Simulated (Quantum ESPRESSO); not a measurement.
# ZrO2: monoclinic against fluorite under pressure

Which form of ZrO2 has the lower enthalpy, and does pressure change the order? Both are relaxed at the same set pressures.

Calculated with Quantum ESPRESSO 7.5, PBEsol, GBRV 1.5 ultrasoft potentials, cutoff 680 eV, Fermi–Dirac smearing 0.02 eV, k-mesh 6×6×6, no spin polarisation, no spin-orbit coupling.

The fluorite cell takes smearing 0.02 eV and a 9×9×9 mesh.

Near zero pressure the monoclinic cell (P2_1/c, 12 atoms) is a = 5.1258 Å, b = 5.2118 Å, c = 5.2926 Å, α = 90.00°, β = 99.59°, γ = 90.00°; the fluorite cell (Fm-3m, 3 atoms) is a = 3.5804 Å, b = 3.5804 Å, c = 3.5804 Å, α = 60.00°, β = 60.00°, γ = 60.00°.

```
P (GPa)  V, monoclinic (Å³)  V, fluorite (Å³)  ΔE (meV)  ΔH = ΔE + PΔV (meV)
     −4              35.639            32.988     143.9                210.0
      0              34.854            32.456     146.5                146.5
     10              32.591            31.299     109.9                 29.3
     15              31.593            30.791      71.3                 −3.8
     20              30.625            30.324      16.3                −21.3
```

Values are for a formula unit, differences are fluorite less monoclinic, and 1 GPa Å³ = 6.2415 meV. **Question.** Give ΔH at 5 GPa, a row left out above, and the pressure at which the two forms cross, if they do.

Least squares with ΔH = h0 + h1 P + h2 P² gives h0 = 145.8 meV, h1 = −14.85 meV/GPa and h2 = 0.325 meV/GPa². Since dH/dP = V, the slope should equal ΔV: −2.398 Å³ × 6.2415 = −14.97 meV/GPa at 0 GPa. At 5 GPa the fit gives 79.7 meV. The run itself gives 78.9 meV, so the estimate misses by 0.8 meV; the fitted rows themselves lie up to 0.7 meV off the law.

ΔH passes through zero at 14.3 GPa, above which the fluorite form is lower. This compares two forms alone, at zero temperature, without vibrations or barriers; other forms may lie lower.

Wall times in the study that this comes from, which may hold more runs than are used here (Quantum ESPRESSO's pw.x, PBEsol, ZrO2, cutoff 680.3 eV), on shared hosts:

| run | atoms | k-mesh | hardware | runs | wall time |
| --- | --- | --- | --- | --- | --- |
| cell relaxation and bands at fixed density | 12 | 6×6×6 | 8 MPI ranks of Arm Neoverse V1 | 6 | 3.7 to 34 min each |
| cell relaxation | 12 | 6×6×6 | 8 MPI ranks of Arm Neoverse V1 | 1 | 3.3 min |
| cell relaxation | 3 | 9×9×9 | 4 MPI ranks of Arm Neoverse V2 | 1 | 7.8 s |
| cell relaxation, bands at fixed density and linear response | 3 | 9×9×9 | 4 MPI ranks of Arm Neoverse V2 | 6 | 36 to 49 s each |

[Logs are printed without paths, hosts, clocks, repeated set-up lines and the standing remarks that a program may print on its own settings, such as how far it seeks lower states.]
